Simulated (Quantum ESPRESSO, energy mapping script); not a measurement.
# FeI2: exchange couplings from total energies, part 2 of 2

How strongly do the moments of FeI2 couple under PBE+U (4.5 eV), QE, GBRV? The plan is to run several orders and fit a Heisenberg model.

PBE with U = 4.5 eV on Fe d, ortho-atomic projectors; plane waves, U on orthogonalised atomic orbitals unless named otherwise, collinear spin, no spin–orbit coupling.

So far. Step 4 (Order 2: parallel, cell B of 6 atoms): The run ends ferromagnetic. Step 5 (Run 3 (compensated +−; cell B, 6 atoms)): The run ends antiferromagnetic, 4.49 meV a magnetic atom below the parallel order of its cell, a difference that unlike orbital or electronic states can set, not exchange alone (energies taken at zero occupation width, not the printed F).

The database entry behind the starting cell has ideal inner coordinates that were not refined, so it need not match the best structure at ambient conditions.

## 6. Order 4: parallel, cell C of 9 atoms

Level of this step: PBE with U = 4.5 eV on Fe d, ortho-atomic projectors, GBRV potentials (Quantum ESPRESSO).

A new cell needs its own zero of energy.

pw.in reads:

```
&control
  calculation = 'scf'
  prefix = 'pw'
  outdir = './tmp/'
  pseudo_dir = './pseudo/'
  verbosity = 'low'
/
&system
  ibrav = 0
  nat = 9
  ntyp = 2
  ecutwfc = 45
  ecutrho = 360
  nbnd = 68
  occupations = 'smearing'
  smearing = 'fd'
  degauss = 0.00367493
  nspin = 2
  starting_magnetization(1) = 0.2500
/
&electrons
  conv_thr = 2.2e-08
  electron_maxstep = 120
  mixing_beta = 0.3
  mixing_mode = 'plain'
/
ATOMIC_SPECIES
  Fe 55.8450 Fe.upf
  I 126.9045 I.upf
CELL_PARAMETERS angstrom
  -4.04000000 0.00000000 0.00000000
  0.00000000 0.00000000 -6.75000000
  2.02000000 -10.49622789 0.00000000
ATOMIC_POSITIONS crystal
  Fe 0.33333333 0.00000000 0.66666667
  Fe 0.66666667 0.00000000 0.33333333
  Fe 0.00000000 0.00000000 0.00000000
  I 0.22222222 0.75000000 0.44444444
  I 0.55555556 0.75000000 0.11111111
  I 0.88888889 0.75000000 0.77777778
  I 0.77777778 0.25000000 0.55555556
  I 0.11111111 0.25000000 0.22222222
  I 0.44444444 0.25000000 0.88888889
K_POINTS automatic
  8 5 8 0 0 0
HUBBARD {ortho-atomic}
U Fe-3d 4.5
```

Launch:

```console
> OMP_NUM_THREADS=1 mpirun -n 8 pw.x -nk 8 -in pw.in > pw.out
```

The program printed:

```text
Program PWSCF v.7.5 starts
[...]
unit-cell volume          =    1931.5902 (a.u.)^3
     number of atoms/cell      =            9
[...]
number of electrons       =        90.00
     number of Kohn-Sham states=           68
     kinetic-energy cutoff     =      45.0000  Ry
     charge density cutoff     =     360.0000  Ry
     scf convergence threshold =      2.2E-08
[...]
Exchange-correlation= SLA  PW   PBE  PBE
[...]
total energy              =   -1144.59783506 Ry
     estimated scf accuracy    <       0.00013711 Ry
     total magnetization       =    12.00 Bohr mag/cell
     absolute magnetization    =    12.10 Bohr mag/cell
     iteration # 16     ecut=    45.00 Ry     beta= 0.30
[...]
total energy              =   -1144.59791358 Ry
     estimated scf accuracy    <       0.00009793 Ry
     total magnetization       =    12.00 Bohr mag/cell
     absolute magnetization    =    12.10 Bohr mag/cell
     iteration # 17     ecut=    45.00 Ry     beta= 0.30
```

The job ended after 11 min (8 MPI ranks of Intel Xeon Platinum 8375C at 2.90GHz (Ice Lake), shared host; peak memory 4.6 GiB).

The run was stopped unfinished when the time set aside for it ran out, so what it printed is not taken as a result.

## 7. Parallel start in cell D (6 atoms)

The parallel order again, as the reference for this cell.

This run holds the same structure in another cell (b 4.040 → 6.750 Å, c 13.500 → 6.997 Å, γ 120.0 → 90.0°).

pw.in reads:

```
&control
  calculation = 'scf'
  prefix = 'pw'
  outdir = './tmp/'
  pseudo_dir = './pseudo/'
  verbosity = 'low'
/
&system
  ibrav = 0
  nat = 6
  ntyp = 2
  ecutwfc = 45
  ecutrho = 360
  nbnd = 47
  occupations = 'smearing'
  smearing = 'fd'
  degauss = 0.00367493
  nspin = 2
  starting_magnetization(1) = 0.2500
/
&electrons
  conv_thr = 1.5e-08
  electron_maxstep = 120
  mixing_beta = 0.3
  mixing_mode = 'plain'
/
ATOMIC_SPECIES
  Fe 55.8450 Fe.upf
  I 126.9045 I.upf
CELL_PARAMETERS angstrom
  -4.04000000 0.00000000 0.00000000
  0.00000000 0.00000000 -6.75000000
  0.00000000 -6.99748526 0.00000000
ATOMIC_POSITIONS crystal
  Fe 0.50000000 0.00000000 0.50000000
  Fe 0.00000000 0.00000000 0.00000000
  I 0.50000000 0.75000000 0.16666667
  I 0.00000000 0.75000000 0.66666667
  I 0.00000000 0.25000000 0.33333333
  I 0.50000000 0.25000000 0.83333333
K_POINTS automatic
  7 5 5 0 0 0
HUBBARD {ortho-atomic}
U Fe-3d 4.5
```

The program printed:

```text
[banner, memory and clock lines left out]
Program PWSCF v.7.5 starts
[...]
unit-cell volume          =    1287.7268 (a.u.)^3
     number of atoms/cell      =            6
[...]
number of electrons       =        60.00
     number of Kohn-Sham states=           47
     kinetic-energy cutoff     =      45.0000  Ry
     charge density cutoff     =     360.0000  Ry
[...]
The total energy is F=E-TS. E is the sum of the following terms:
     one-electron contribution =    -509.43479249 Ry
     hartree contribution      =     272.96900406 Ry
     xc contribution           =    -252.14630833 Ry
     ewald contribution        =    -274.68015628 Ry
     Hubbard energy            =       0.23025093 Ry
     total magnetization       =     8.00 Bohr mag/cell
     absolute magnetization    =     8.06 Bohr mag/cell
     convergence has been achieved in  44 iterations
[key lines of the parts left out:]
!    total energy              =    -763.06519001 Ry
the Fermi energy is     5.6392 ev
```

Run time: 6.8 min. Hardware: 8 MPI ranks; peak memory 2.2 GiB.

The run ends ferromagnetic. For each magnetic atom its energy differs from the parallel run of the first cell by 1.88 meV, an error that one common reference would have brought in.

## 8. Order 6: compensated +−, cell D of 6 atoms

This order reverses 4 of the 6 neighbours at 4.04 Å and 0 of the 2 neighbours at 6.75 Å, counted for an average magnetic atom.

pw.in, as its differences from that of step 7:

```diff
@@ -10,6 +10,6 @@
   nat = 6
-  ntyp = 2
+  ntyp = 3
   ecutwfc = 45
   ecutrho = 360
-  nbnd = 47
+  nbnd = 42
   occupations = 'smearing'
@@ -19,2 +19,3 @@
   starting_magnetization(1) = 0.2500
+  starting_magnetization(2) = -0.2500
 /
@@ -27,3 +28,4 @@
 ATOMIC_SPECIES
-  Fe 55.8450 Fe.upf
+  Fe1 55.8450 Fe.upf
+  Fe2 55.8450 Fe.upf
   I 126.9045 I.upf
@@ -34,4 +36,4 @@
 ATOMIC_POSITIONS crystal
-  Fe 0.50000000 0.00000000 0.50000000
-  Fe 0.00000000 0.00000000 0.00000000
+  Fe1 0.50000000 0.00000000 0.50000000
+  Fe2 0.00000000 0.00000000 0.00000000
   I 0.50000000 0.75000000 0.16666667
@@ -43,2 +45,3 @@
 HUBBARD {ortho-atomic}
-U Fe-3d 4.5
+U Fe1-3d 4.5
+U Fe2-3d 4.5
```

The program printed:

```text
[banner, memory and clock lines left out]
Program PWSCF v.7.5 starts
[...]
unit-cell volume          =    1287.7268 (a.u.)^3
     number of atoms/cell      =            6
[...]
number of electrons       =        60.00
     number of Kohn-Sham states=           42
     kinetic-energy cutoff     =      45.0000  Ry
     charge density cutoff     =     360.0000  Ry
[...]
The total energy is F=E-TS. E is the sum of the following terms:
     one-electron contribution =    -508.85087361 Ry
     hartree contribution      =     272.44611902 Ry
     xc contribution           =    -252.20196380 Ry
     ewald contribution        =    -274.68015628 Ry
     Hubbard energy            =       0.10351952 Ry
     total magnetization       =     0.00 Bohr mag/cell
     absolute magnetization    =     7.75 Bohr mag/cell
     convergence has been achieved in  64 iterations
[key lines of the parts left out:]
!    total energy              =    -763.18335515 Ry
the Fermi energy is     6.3557 ev
```

Run time: 9.2 min. Hardware: 8 MPI ranks; peak memory 2.2 GiB; 73 min of CPU time.

The run ends antiferromagnetic, 814.70 meV a magnetic atom below the parallel order of its cell, a difference that unlike orbital or electronic states can set, not exchange alone.

## 9. Order 7: parallel, cell E of 9 atoms

The parallel order again, as the reference for this cell.

pw.in reads:

```
&control
  calculation = 'scf'
  prefix = 'pw'
  outdir = './tmp/'
  pseudo_dir = './pseudo/'
  verbosity = 'low'
/
&system
  ibrav = 0
  nat = 9
  ntyp = 2
  ecutwfc = 45
  ecutrho = 360
  nbnd = 68
  occupations = 'smearing'
  smearing = 'fd'
  degauss = 0.00367493
  nspin = 2
  starting_magnetization(1) = 0.2500
/
&electrons
  conv_thr = 2.2e-08
  electron_maxstep = 120
  mixing_beta = 0.3
  mixing_mode = 'plain'
/
ATOMIC_SPECIES
  Fe 55.8450 Fe.upf
  I 126.9045 I.upf
CELL_PARAMETERS angstrom
  0.00000000 6.99748526 0.00000000
  -6.06000000 3.49874263 0.00000000
  -2.02000000 3.49874263 6.75000000
ATOMIC_POSITIONS crystal
  Fe 0.00000000 0.00000000 0.00000000
  Fe 0.33333333 0.33333333 0.00000000
  Fe 0.66666667 0.66666667 0.00000000
  I 0.25000000 0.91666667 0.25000000
  I 0.58333333 0.25000000 0.25000000
  I 0.91666667 0.58333333 0.25000000
  I 0.08333333 0.41666667 0.75000000
  I 0.41666667 0.75000000 0.75000000
  I 0.75000000 0.08333333 0.75000000
K_POINTS automatic
  5 5 5 0 0 0
HUBBARD {ortho-atomic}
U Fe-3d 4.5
```

The program printed:

```text
[banner, memory and clock lines left out]
Program PWSCF v.7.5 starts
[...]
unit-cell volume          =    1931.5902 (a.u.)^3
     number of atoms/cell      =            9
[...]
number of electrons       =        90.00
     number of Kohn-Sham states=           68
     kinetic-energy cutoff     =      45.0000  Ry
     charge density cutoff     =     360.0000  Ry
[...]
The total energy is F=E-TS. E is the sum of the following terms:
     one-electron contribution =    -764.15739541 Ry
     hartree contribution      =     409.45891132 Ry
     xc contribution           =    -378.21960948 Ry
     ewald contribution        =    -412.02023441 Ry
     Hubbard energy            =       0.34527654 Ry
     total magnetization       =    12.00 Bohr mag/cell
     absolute magnetization    =    12.10 Bohr mag/cell
     convergence has been achieved in  18 iterations
[key lines of the parts left out:]
!    total energy              =   -1144.59788069 Ry
the Fermi energy is     5.6451 ev
```

Wall time 3.2 min (8 MPI ranks); peak memory 2.9 GiB; 25 min of CPU time.

The run ends ferromagnetic. For each magnetic atom its energy differs from the parallel run of the first cell by 1.56 meV, an error that one common reference would have brought in.

## 10. Uncompensated ++− start in cell E (9 atoms)

This order reverses 4 of the 6 neighbours at 4.04 Å and 1.33 of the 2 neighbours at 6.75 Å, counted for an average magnetic atom.

pw.in, as its differences from that of step 9:

```diff
@@ -10,6 +10,6 @@
   nat = 9
-  ntyp = 2
+  ntyp = 3
   ecutwfc = 45
   ecutrho = 360
-  nbnd = 68
+  nbnd = 64
   occupations = 'smearing'
@@ -19,2 +19,3 @@
   starting_magnetization(1) = 0.2500
+  starting_magnetization(2) = -0.2500
 /
@@ -27,3 +28,4 @@
 ATOMIC_SPECIES
-  Fe 55.8450 Fe.upf
+  Fe1 55.8450 Fe.upf
+  Fe2 55.8450 Fe.upf
   I 126.9045 I.upf
@@ -34,5 +36,5 @@
 ATOMIC_POSITIONS crystal
-  Fe 0.00000000 0.00000000 0.00000000
-  Fe 0.33333333 0.33333333 0.00000000
-  Fe 0.66666667 0.66666667 0.00000000
+  Fe1 0.00000000 0.00000000 0.00000000
+  Fe1 0.33333333 0.33333333 0.00000000
+  Fe2 0.66666667 0.66666667 0.00000000
   I 0.25000000 0.91666667 0.25000000
@@ -46,2 +48,3 @@
 HUBBARD {ortho-atomic}
-U Fe-3d 4.5
+U Fe1-3d 4.5
+U Fe2-3d 4.5
```

The program printed:

```text
[banner, memory and clock lines left out]
Program PWSCF v.7.5 starts
[...]
unit-cell volume          =    1931.5902 (a.u.)^3
     number of atoms/cell      =            9
[...]
number of electrons       =        90.00
     number of Kohn-Sham states=           64
     kinetic-energy cutoff     =      45.0000  Ry
     charge density cutoff     =     360.0000  Ry
     scf convergence threshold =      2.2E-08
[...]
estimated scf accuracy    <       0.00000002 Ry
[...]
one-electron contribution =    -764.22783128 Ry
     hartree contribution      =     409.54402157 Ry
     xc contribution           =    -378.22268864 Ry
     ewald contribution        =    -412.02023441 Ry
     Hubbard energy            =       0.34921024 Ry
     total magnetization       =     4.01 Bohr mag/cell
     absolute magnetization    =    11.50 Bohr mag/cell
     convergence has been achieved in  35 iterations
[...]
[key lines of the parts left out:]
!    total energy              =   -1144.58627367 Ry
```

Elapsed: 5.9 min, on 8 MPI ranks; peak memory 3.2 GiB.

The run ends ferrimagnetic, 61.53 meV a magnetic atom above the parallel order of its cell, a difference that unlike orbital or electronic states can set, not exchange alone (energies taken at zero occupation width, not the printed F).

## 11. The fit

Each energy difference is a sum of couplings weighted by the pairs that the order reverses. A few near shells are fitted to the differences by least squares. Energies are those extrapolated to zero occupation width, not the free energies F.

The orders that converged (zero: parallel moments in the same cell):

| order | atoms | energy (meV a magnetic atom) | moments (μB) | moments kept as typed | opposed neighbours at 4.04, 6.75 Å |
| --- | --- | --- | --- | --- | --- |
| parallel in cell B | 6 | 0.00 | 3.62 | yes | 0, 0 |
| compensated +− in cell B | 6 | -4.49 | 3.62 | yes | 0, 2 |
| parallel in cell D | 6 | 0.00 | 3.62 | yes | 0, 0 |
| compensated +− in cell D | 6 | -814.70 | 3.68 | yes | 4, 0 |
| parallel in cell E | 9 | 0.00 | 3.62 | yes | 0, 0 |
| uncompensated ++− in cell E | 9 | 61.53 | 3.60 to 3.61 | yes | 4, 1.33 |

Couplings from the energies, with E = −Σ J e·e over ordered pairs:

| pair | distance (Å) | neighbours | J (meV) |
| --- | --- | --- | --- |
| Fe–Fe | 4.04 | 6 | -56.9 |
| Fe–Fe | 6.75 | 2 | 58.8 |

## 12. Outcome

* couplings: not to be trusted

What this shows: The warning signs here (some orders are gapless and others have a gap; open shells started apart) can come from unlike orbital states, and these open shells were not started from one set of occupation matrices, so the fitted couplings are not taken as the crystal's.

[Logs and program files are shortened in this print: banners, set-up blocks, solver, clock and traceback lines can be left out without a mark of their own.]

[Logs are printed without paths, hosts, clocks, repeated set-up lines and the standing remarks that a program may print on its own settings, such as how far it seeks lower states.]

[Hosts, paths, dates, database ids (printed as entryN), source tags and the programs' standing remarks are cut or masked in the printed files.]

[Where a cell is said to come from a database of computed structures, the database is the Materials Project.]
